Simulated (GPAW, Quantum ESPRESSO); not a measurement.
TiTe2 (P-3m1), Ti L₃ edge of atom 3, with 6 Te at 2.77 Å (octahedral, site symmetry -3m). Method: GPAW, PBE, excited-electron core hole (neutral cell), 12-atom cell with 7.5 Å between holes, 4×4×4 k points, dipole transitions, Gaussian full width 0.9 eV up to 4 eV, rising linearly to 3.5 eV at 25 eV.

```xyz
3
Lattice="3.7770 0.0000 0.0000 -1.8885 3.2710 0.0000 0.0000 0.0000 6.4980" Properties=species:S:1:pos:R:3 pbc="T T T"
Te    0.0000    2.1807    4.7903
Te    1.8885    1.0903    1.7077
Ti    0.0000    0.0000    0.0000
```

Energy from the lowest empty level; a common scale on which the isotropic spectrum has a mean of 1 over the first 20 eV.

```csv
E (eV),curve 1,curve 2
-2.0,0.00,0.00
-1.5,0.00,0.00
-1.0,0.02,0.02
-0.5,0.64,0.65
0.0,4.01,3.87
0.5,7.34,5.86
1.0,6.26,4.72
1.5,3.80,4.60
2.0,3.73,5.09
2.5,2.70,3.40
3.0,1.10,1.21
3.5,0.32,0.32
4.0,0.07,0.06
4.5,0.10,0.08
5.0,0.20,0.16
5.5,0.32,0.26
6.0,0.42,0.35
6.5,0.51,0.43
7.0,0.61,0.52
7.5,0.66,0.57
8.0,0.56,0.54
8.5,0.44,0.46
9.0,0.38,0.43
9.5,0.38,0.42
10.0,0.40,0.42
10.5,0.42,0.42
11.0,0.43,0.42
11.5,0.44,0.42
12.0,0.44,0.43
12.5,0.43,0.44
13.0,0.42,0.44
13.5,0.42,0.43
14.0,0.41,0.42
14.5,0.41,0.41
15.0,0.41,0.39
15.5,0.40,0.38
16.0,0.39,0.37
16.5,0.38,0.37
17.0,0.37,0.38
17.5,0.36,0.38
18.0,0.35,0.38
18.5,0.35,0.38
19.0,0.34,0.37
19.5,0.34,0.37
20.0,0.34,0.38
20.5,0.34,0.38
21.0,0.35,0.37
21.5,0.35,0.37
22.0,0.35,0.35
22.5,0.35,0.34
23.0,0.34,0.33
23.5,0.33,0.31
24.0,0.33,0.31
24.5,0.33,0.30
25.0,0.33,0.31
25.5,0.34,0.31
26.0,0.35,0.32
26.5,0.36,0.33
27.0,0.37,0.34
27.5,0.38,0.34
28.0,0.38,0.35
28.5,0.38,0.36
29.0,0.38,0.37
29.5,0.38,0.38
30.0,0.37,0.38
30.5,0.36,0.38
31.0,0.35,0.37
31.5,0.34,0.36
32.0,0.33,0.35
```

**Question.** The curves are for the electric vector along different Cartesian axes of the cell as given, averaged over the symmetry-equivalent atoms. Which is which?

Curve 1: along x (⊥ c) (the other in-plane axis gives the same curve within 3 %), main maxima 0.6 eV (7.46) and 7.4 eV (0.66). Curve 2: along z (c), main maxima 0.4 eV (5.89), 2.0 eV (5.09) and 7.6 eV (0.57). At an L edge the dipole rule selects empty d (and weakly s) states on the absorber, and the strong line at the onset measures the empty part of its d band. 2p–3d multiplets, which reshape such L edges, aren't in a one-electron spectrum. Each direction probes the empty orbitals that point along it. One-electron theory leaves out the 2p–3d multiplets that shape measured L edges of 3d elements, and the L₂ edge isn't added. The unit cell's mesh shows no gap over 0.35 eV. That is right for a metallic compound; for a small-gap or correlated insulator it would be the fault of the functional or of the assumed magnetic order, and the hole would be screened too well.

Wall times of the underlying runs (GPAW, PBE, TiTe2, cutoff 500 eV), all on 4 MPI ranks of Arm Neoverse V2, shared host:

| run | atoms | k-mesh | spectrum's k-mesh | empty bands | core hole | wall time |
| --- | --- | --- | --- | --- | --- | --- |
| SCF | 3 | 8×8×4 | – | – | – | 7 s |
| core-level spectrum | 12 | 3×3×3 | 4×4×4 | 213 | XCH | 5.7 min |

[Banner, clock and machine lines of the logs are left out without a mark of their own.]

[Logs are printed without paths, hosts, clocks, repeated set-up lines and the standing remarks that a program may print on its own settings, such as how far it seeks lower states.]

[Hosts, paths, dates, database ids (printed as entryN), source tags and the programs' standing remarks are cut or masked in the printed files.]

[Lists of maxima count a maximum above −3 eV only where it reaches 4 % of the highest in the window and stands out from its surroundings by 2 % of it (1.5 % where it reaches 55 %); shoulders and weaker maxima are passed over, and of the rest the first, up to two pre-edge ones and the few strongest are named.]

[This study's Quantum ESPRESSO runs used version 7.5.]
